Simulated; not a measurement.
# The complex V_Al-H in Al2O3 (R-3c) at charge 0, part 2 of 2

One charge state (0) of a complex in Al2O3 (R-3c), run in a cell of 80 host atoms with 1 Al taken out and 1 H put in.

Plane-wave PAW DFT, PBEsol; relaxation and single points of a defect supercell.

So far. Step 2 (Relaxing the atoms, PBEsol): Neighbours of the added atoms: H80: O48 0.99, O25 2.20, O19 2.21 Å.

### Step 3. Single point

Level of this step: plane-wave PAW DFT, PBEsol; single point of a neutral defect supercell on the structure relaxed with PBEsol; PAW set soft_1.

The relaxed structure is kept and the sampling changed to a 2×2×2 shifted mesh. This run also reports how far each state near the gap is spread, and the spin density at the nuclei.

The sampling is now a 2×2×2 shifted mesh.

The input, q0_M2.point/input.yaml:

```yaml
crystal:
  checkpoint: "../q0_M2.relax.run"
  host: checkpoint
basis:
  ecutwfc: 420
  xc_grid: 2
hamiltonian:
  xc: pbesol
  pseudopotentials: { kind: paw, paw: { folder: soft_1 }, xc_functional: pbe }
kpoints:
  mp_grid: { grid: [2, 2, 2], shift: [0.5, 0.5, 0.5] }
magnetization:
  spin_polarized: true
  initial_magnetization: 2
  spin_locking: { lock_magnetization: hard }
scf:
  occupations: { method: fermi_dirac, width: 0.01 }
  max_iter: 60
output:
  forces: true
  eigenvalues: true
  charged_corrections:
    epsilon: [3.29, 3.29, 3.26]
    static_epsilon: [9.66, 9.66, 11.75]
    defect_position: [0.426023, 0.426023, 0.426023]
  eigenstates: { localisation: true }
  populations: true
  efg: {}
  band_densities: [{ bands: [v1, v1] }, { bands: [c1, c1] }]
  write_density: true
  write_potential: true
  volumetric_format: npy
  elf: true
checkpoint:
  read: "../q0_M2.relax.run"
  write: "../q0_M2.point.run"
  compress: false
  write_wavefunctions: false
  write_every: 100000
```

Started as:

```
> dft run input.yaml --threads 4 --pin off --max-ram 7536MiB --backend cpu --events-out ev --progress --plain --runs-dir out
```

Numbers of over 12 decimals in the logs are rounded to 6 here.

What it wrote:

```text
[...]
crystal.checkpoint: the structure is that of <dir>, a `relax` run, at its step 11: its result, under pbesol at a charge of 0 e; 80 atoms read, 0 with a starting moment; crystal.structure_sha256 for this input is
[...]
Crystal: 80 atoms, lattice volume = 684.717 Å³
Basis set: ecut = 420 eV, 13355 PW (Γ), exchange–correlation on 144×144×144 points (8 copies of the dense FFT grid, shifted against one another)
Bands: 272, of which v1, the nominal top of the filled ones, is band 191 counted from 1 (190 counted from 0)
Symmetry: 1 space group operations
[...]
k-points: 4 of 8 (time reversal used)
[...]
Stability of the state it starts from, as read at its close in the collinear treatment: not read negative (Ritz values of 1 − χ₀K, real part plus size of imaginary part, from 0.97 to 1.2, by its mixing steps under no symmetry); [...]
Starting moments: Σ|m| = 2 μB on 80 of 80 sites; this step starts from the density that it was given
[...]
iter 1 solved again at ethr=3.93e-5 eV; its pass at ethr=3.10e-3 eV (dr2=1.50e-1 eV) is discarded
SCF iter   1: F=—  HF=-43312.915894 eV  |F-HF|=—  |Δ(HF+E_count)|=         —  Δρ=4.23e-3 (↑2.35e-4 ↓4.23e-3)  dr2=1.45e-1  dr2_m=2.83e-2  M=2.000 μB ∫|m|=2.144 μB  β_m=0.30  ethr=3.93e-5  ⟨swp⟩=9.9  Hψ=15950  notcnv=0  defer=5
[...]
spin=Collinear: Kerker preconditioning applied to the charge; magnetization (m = ρ↑ − ρ↓) channel mixes plain (no charge-response kernel on spin).
SCF iter   2: F=—  HF=-43312.916417 eV  |F-HF|=—  |Δ(HF+E_count)|=   5.23e-4  Δρ=4.33e-3 (↑5.34e-4 ↓4.33e-3)  dr2=1.58e-1  dr2_m=2.61e-2  M=2.000 μB ∫|m|=2.143 μB  β_m=0.24  ethr=3.81e-5  ⟨swp⟩=2.0  Hψ=2760  notcnv=0  defer=72
[...]
SCF iter  17: F=-43312.910755 eV  HF=-43312.910755 eV  |F-HF|=4.29e-10  |Δ(HF+E_count)|=  2.69e-10  Δρ=3.36e-7 (↑1.95e-7 ↓3.36e-7)  dr2=1.12e-9  dr2_m=2.26e-10  M=2.000 μB ∫|m|=2.138 μB  ethr=1.09e-11  ⟨swp⟩=6.2  Hψ=8415  notcnv=0
SCF 1 converged in 17 iterations: F = -43312.910755 eV  dr2 = 1.12e-9
[...]
SCF converged after 17 iterations
[...]
Magnetization: 2.0000 μB (192.0000 up, 190.0000 down)
Absolute magnetization: 2.1396 μB (∫|ρ↑−ρ↓|, with the PAW one-centre terms)
[...]
Per-site moments (μB) at R_I (Å): [(-0.0019549, 0.776183), (-0.000140692, 0.765953), (-6.565274619944741e-6, 0.765347), [... 77 left out ...]
Free energy (F): -43312.910755 eV
[...]
Internal energy: -43312.905529 eV  (E = F + TS)
E sigma→0 (E₀):  -43312.908142 eV
Entropy (-TS):   -0.005226 eV (-0.065 meV/atom)
Fermi energy:    7.501210 (↑ 10.442762, ↓ 7.501210) eV
[...]
--- Forces (eV/Å), atoms counted from 1 ---
  atom   1  Al     0.00362532    -0.02907021    -0.00277692
  atom   2  Al    -0.01236975     0.02643167    -0.00081136
  [... 14 atoms left out ...]
  atom  17  O     -0.04434810    -0.00916963     0.01887847
  [... 1 atom left out ...]
  atom  19  O     -0.02566100    -0.02189442    -0.03392302
  [... 4 atoms left out ...]
  atom  24  O     -0.05268440    -0.07541554    -0.00667681
  atom  25  O      0.05673145     0.01517981    -0.03393143
  [... 6 atoms left out ...]
  atom  32  Al     0.05264316    -0.06131136     0.06747916
  [... 13 atoms left out ...]
  atom  46  O     -0.00333711     0.02836726     0.04769469
  [... 1 atom left out ...]
  atom  48  O      0.03318254    -0.01462839    -0.01024010
  [... 13 atoms left out ...]
  atom  62  Al    -0.04985628    -0.02495281    -0.00020027
  [... 17 atoms left out ...]
  atom  80  H     -0.03986398     0.00792332     0.00115793
  max |Σ_I F_I| component: 2.41e-6 eV/Å
--- PAW observables at the nuclei: V_zz in 10²¹ V/m², potentials from the cell's mean, atoms counted from 1 ---
  atom   1  Al V_zz =    +0.347848   η = 0.1273   by run symmetry: allowed
            electrostatic potential = -1231.473011 V   contact ρ = 10081.422844 e/Å³   contact ρ_s (e/Å³): all electrons -0.102087, valence -0.103875
  [... 30 lines on atoms farther from the defect left out ...]
  atom  17  O  V_zz =    -2.714206   η = 0.2182   by run symmetry: allowed
[...]
atom  19  O  V_zz =    +4.050967   η = 0.8695   by run symmetry: allowed
[...]
atom  24  O  V_zz =    +2.988233   η = 0.8253   by run symmetry: allowed
[...]
atom  25  O  V_zz =    +5.337631   η = 0.7902   by run symmetry: allowed
[...]
atom  32  Al V_zz =    +0.520224   η = 0.8610   by run symmetry: allowed
[...]
atom  46  O  V_zz =    -2.527899   η = 0.4937   by run symmetry: allowed
[...]
atom  48  O  V_zz =    +9.681789   η = 0.4908   by run symmetry: allowed
[...]
atom  62  Al V_zz =    +0.568999   η = 0.9008   by run symmetry: allowed
[...]
atom  80  H  V_zz =    +3.405481   η = 0.0378   by run symmetry: allowed
[...]
--- Band table (eV; the first three rows and the last of 8) ---
[...]
[... further k-points left out ...]
--- Löwdin populations: 80 sites ---
  site symbol       q [e]    m [muB]
     0     Al      1.7508    -0.0122
     1     Al      1.7467    -0.0011
  [... 14 atoms left out ...]
    16      O      6.7047     0.2358
  [... 1 atom left out ...]
    18      O      6.6907     0.2831
  [... 4 atoms left out ...]
    23      O      6.6638     0.3093
    24      O      6.6796     0.3067
  [... 6 atoms left out ...]
    31     Al      1.7406    -0.0115
  [... 13 atoms left out ...]
    45      O      6.6986     0.2512
  [... 1 atom left out ...]
    47      O      6.6524     0.0058
  [... 13 atoms left out ...]
    61     Al      1.7430    -0.0107
  [... 17 atoms left out ...]
    79      H      0.5889    -0.0022
  spilling = 0.007830 (of n_electrons = 382.000000)
--- Band densities, each state counted as filled ---
  window                                       electrons  max residual (eV)  cut levels
  bands: [v1, v1]                    1.000000 + 1.000000             1.5e-7           0
  bands: [c1, c1]                    1.000000 + 1.000000             3.3e-5           0
```

It took 3.5 min on 4 threads of Intel Xeon Platinum 8259CL at 2.50GHz (Skylake/Cascade Lake), shared host; peak memory 3.9 GiB; 13 min of CPU time.

Reading the cycles: dr2 is the Hartree energy of the density residual (eV), the measure of convergence; HF is the Harris–Foulkes estimate of the energy, which meets the free energy F at convergence.

Under PBEsol at a 2×2×2 shifted mesh the largest force component on this structure is 0.14 eV/Å, so it isn't at rest in these settings.

States next to the filling edge at the first k-point, on the run's own zero (eigenstates.tsv). The participation number counts the atoms that a state is spread over, of 80; bands count from 0.

| spin | band | energy (eV) | occupation | participation | largest share on | share |
| --- | --- | --- | --- | --- | --- | --- |
| down | 184 | 7.029 | 1.00 | 39.3 | O19 | 0.06 |
| down | 185 | 7.098 | 1.00 | 41.5 | O25 | 0.05 |
| down | 186 | 7.134 | 1.00 | 34.9 | O19 | 0.06 |
| down | 187 | 7.229 | 1.00 | 23.1 | O25 | 0.13 |
| down | 188 | 7.447 | 0.99 | 11.3 | O46 | 0.22 |
| down | 189 | 7.493 | 0.69 | 7.7 | O24 | 0.28 |
| down | 190 | 7.536 | 0.03 | 11.1 | O46 | 0.20 |
| down | 191 | 7.681 | 0.00 | 7.8 | O19 | 0.24 |
| down | 192 | 13.670 | 0.00 | 79.0 | H80 | 0.02 |
| down | 193 | 15.135 | 0.00 | 77.9 | H80 | 0.02 |
| down | 194 | 16.123 | 0.00 | 32.8 | H80 | 0.13 |
| up | 186 | 7.010 | 1.00 | 36.7 | O19 | 0.07 |
| up | 187 | 7.045 | 1.00 | 28.9 | O24 | 0.10 |
| up | 188 | 7.103 | 1.00 | 23.5 | O17 | 0.13 |
| up | 189 | 7.138 | 1.00 | 20.9 | O46 | 0.13 |
| up | 190 | 7.219 | 1.00 | 26.8 | O17 | 0.12 |
| up | 191 | 7.232 | 1.00 | 29.2 | O19 | 0.11 |
| up | 192 | 13.647 | 0.00 | 79.1 | H80 | 0.02 |
| up | 193 | 15.108 | 0.00 | 77.8 | H80 | 0.02 |
| up | 194 | 16.095 | 0.00 | 26.9 | H80 | 0.15 |
| up | 195 | 16.218 | 0.00 | 58.9 | H80 | 0.06 |
| up | 196 | 16.389 | 0.00 | 66.1 | O44 | 0.03 |

Valence electrons by atom (Löwdin), nearest atoms first, with the excess over far atoms of the same element, which can also hold differences between inequivalent host sites (the log counts sites from 0):

| atom | distance from the centre (Å) | electrons | excess |
| --- | --- | --- | --- |
| H80 | 1.03 | 0.589 | - |
| O48 | 1.88 | 6.652 | -0.115 |
| O19 | 1.97 | 6.691 | -0.077 |
| O25 | 1.98 | 6.680 | -0.088 |
| O24 | 2.11 | 6.664 | -0.104 |
| O46 | 2.12 | 6.699 | -0.069 |
| O17 | 2.13 | 6.705 | -0.063 |
| Al1 | 2.56 | 1.751 | 0.005 |

The largest moments in the atoms' spheres: O25 0.24, O24 0.24, O19 0.23, O46 0.20, O17 0.19, O78 0.08 μB.

Isotropic hyperfine couplings from the contact spin densities (Fermi contact term with core polarisation, no dipolar part), the largest:

| atom | isotope | distance from the centre (Å) | contact spin density (e/Å³) | A (MHz) |
| --- | --- | --- | --- | --- |
| Al1 | 27Al | 2.56 | -0.102 | -8.8 |
| Al62 | 27Al | 2.71 | -0.100 | -8.7 |
| Al32 | 27Al | 2.70 | -0.100 | -8.6 |
| O25 | 17O | 1.98 | 0.184 | -8.2 |
| O19 | 17O | 1.97 | 0.182 | -8.2 |
| Al23 | 27Al | 3.55 | -0.0735 | -6.3 |
| O24 | 17O | 2.11 | 0.125 | -5.6 |
| Al63 | 27Al | 3.51 | -0.0631 | -5.5 |
| O46 | 17O | 2.12 | 0.119 | -5.3 |
| O17 | 17O | 2.13 | 0.114 | -5.1 |

Spin density in the ac plane at fractional y = 0.426, through the centre, with atoms of O and Al and H within 0.45 Å of it.

Ten even steps from '_' (0.00 e/Å³) to '@' (0.15 e/Å³), each cell a mean:
```
__________________________________________________________
__________________________________________________________
__________________________________________________________
__________________________________________________________
__________________________________________________________
__________......__________________________________________
__________..====..________________________________________
____________--++::__________..____________________________
______________..++@@==..__________________________________
________________::%%**::__________________________________
__________________..::..__________________________________
__________________________________________________________
__________________________________________________________
__________________________________________________________
__________________________________________________________
__________________________________________________________
__________________________________________________________
__________________________::--..__________________________
__________________________..----..________________________
__________________________..--::__________________________
____________________________--++::________________________
______________________________..::..______________________
__________________________________________________________
__________________________________________________________
```
Columns run along a (10.3 Å), rows up along c (10.3 Å). Atoms in or near the plane, at fractional coordinates: O at (0.03, 0.22), O at (0.28, 0.12), Al at (0.42, 0.93), O at (0.03, 0.72), O at (0.27, 0.64), Al at (0.93, 0.43), O at (0.53, 0.21), O at (0.78, 0.13), Al at (0.93, 0.92), O at (0.53, 0.72), O at (0.78, 0.62), H at (0.53, 0.46).

ELF in the ac plane at fractional y = 0.426, through the centre, with atoms of O and Al and H within 0.45 Å of it. It is the smooth field of the valence electrons, not physical close to the nuclei.

Ten even steps from '0' (0.01) to '9' (0.84), each cell a mean:
```
22101465310000121003564200001
23210478641000133102687630000
02210268863100012211489752000
10100026752122101100147741122
52000112221257731000112321368
96201366411379984101354212589
89721689972279898402799841489
99951599996238999822799984159
89972279999413799851489897215
35652137999620246631148999510
00110001477510001110013699620
10001220012101210001211135411
22101564100003873003654210001
23211588620001696202687630000
02210279851000134211489752000
10100137862000000000147742122
52000012331134310000112321367
96200245311378863001454211589
89721589962379998403799841489
99951499996248999822799994159
89972279899414899951489897215
35652137999720267641158999510
00110002589840011210013699620
10001221125531000001211145411
```
Columns run along a (10.3 Å), rows up along c (10.3 Å). Atoms in or near the plane, at fractional coordinates: O at (0.03, 0.22), O at (0.28, 0.12), Al at (0.42, 0.93), O at (0.03, 0.72), O at (0.27, 0.64), Al at (0.93, 0.43), O at (0.53, 0.21), O at (0.78, 0.13), Al at (0.93, 0.92), O at (0.53, 0.72), O at (0.78, 0.62), H at (0.53, 0.46).

Valence density in the ac plane at fractional y = 0.426, through the centre, with atoms of O and Al and H within 0.45 Å of it. It is the smooth field of the valence electrons, not physical close to the nuclei.

Ten even steps from '_' (0.0 e/Å³) to '@' (4.5 e/Å³), each cell a mean:
```
__________________________________________________________
____________......________________________......__________
______________......______________________......__________
______________________________________________..__________
__________________________..__________________________....
::..____________________..::--..______________________::--
%%==..______::--::..____..--##**::________..::..______::++
****::______::**##--..____..==##==..____..--**++::______::
..::::..____..==%%**::______..::::..______::**@@++..______
______________..::--::______________________::++++::______
______________________________________________......______
__________________________________________________________
__________________________________________________________
____________....__________________________......__________
____________......________________________......__________
________________..____________________________..__________
______________________________________________________....
::..____________________......________________________::--
##==..______..::..______..--++==..________..::..______::++
****::______::++**--..____..++##==..____..--**++::______::
..::::..____..==@@##::______..----..______::**@@++..______
______________..--++--..________..__________::++++::______
__________________......______________________......______
__________________________________________________________
```
Columns run along a (10.3 Å), rows up along c (10.3 Å). Atoms in or near the plane, at fractional coordinates: O at (0.03, 0.22), O at (0.28, 0.12), Al at (0.42, 0.93), O at (0.03, 0.72), O at (0.27, 0.64), Al at (0.93, 0.43), O at (0.53, 0.21), O at (0.78, 0.13), Al at (0.93, 0.92), O at (0.53, 0.72), O at (0.78, 0.62), H at (0.53, 0.46).

From the caveats of place-levels on the PBEsol run of this state at a 2×2×2 shifted mesh, each cut to its opening words:

- charge 0 (2 μB): its displacements don't fall off away from the defect: farther atoms stand 0.011 Å off the host's places

### Step 4. Summary of results

```
charge                                                                 : 0
total moment                                                           : 2.00 μB, locked in the input
energy gained in the first finished relaxation of this state as set up : 2.81 eV, from the start as set up
largest displacement from the places given at the start                : 0.39 Å
atoms nearest to the centre                                            : H 1.03, O 1.88, O 1.97, O 1.98, O 2.11, O 2.12, O 2.13 Å
states at the filling edge                                             : filled in part
largest moment in an atom's sphere                                     : 0.24 μB on O25; 2 others come within a tenth of that
```

What this shows: At charge 0 the cell relaxes by 2.81 eV from its start (a figure that depends in part on that start) in its first finished relaxation; after the last one (PBEsol) atoms stand up to 0.39 Å from the places given at the start. place-levels (PBEsol) holds charge 0 at 2 μB (lowest) and 0 μB (0.15 eV over the lowest), and puts (+1/0) at -0.01 eV and (0/−1) at 0.56 eV above the valence top, with a gap of 6.04 eV. The energy fell by 2.810 eV from the randomly displaced start; against the sites as typed, H80 ends farthest off, by 0.39 Å, once the mean shift is taken out. Under PBEsol at a 2×2×2 shifted mesh, some levels at the filling edge are filled in part, under a smearing of 0.01 eV. Keep in mind: PBEsol makes the gap too small and tends to spread out bound carriers; force components of up to 0.14 eV/Å remain in a run at the final settings.

[Logs are printed without paths, hosts, clocks, repeated set-up lines and the standing remarks that a program may print on its own settings, such as how far it seeks lower states.]

[Hosts, paths, dates, database ids (printed as entryN), source tags and the programs' standing remarks are cut or masked in the printed files.]

[A defect's name tells the site on which it was built; relaxed atoms can leave that site.]

[For some hosts the program warned that the k-mesh of the response run may be too coarse for force constants and the static dielectric constant; such warnings are not shown here.]
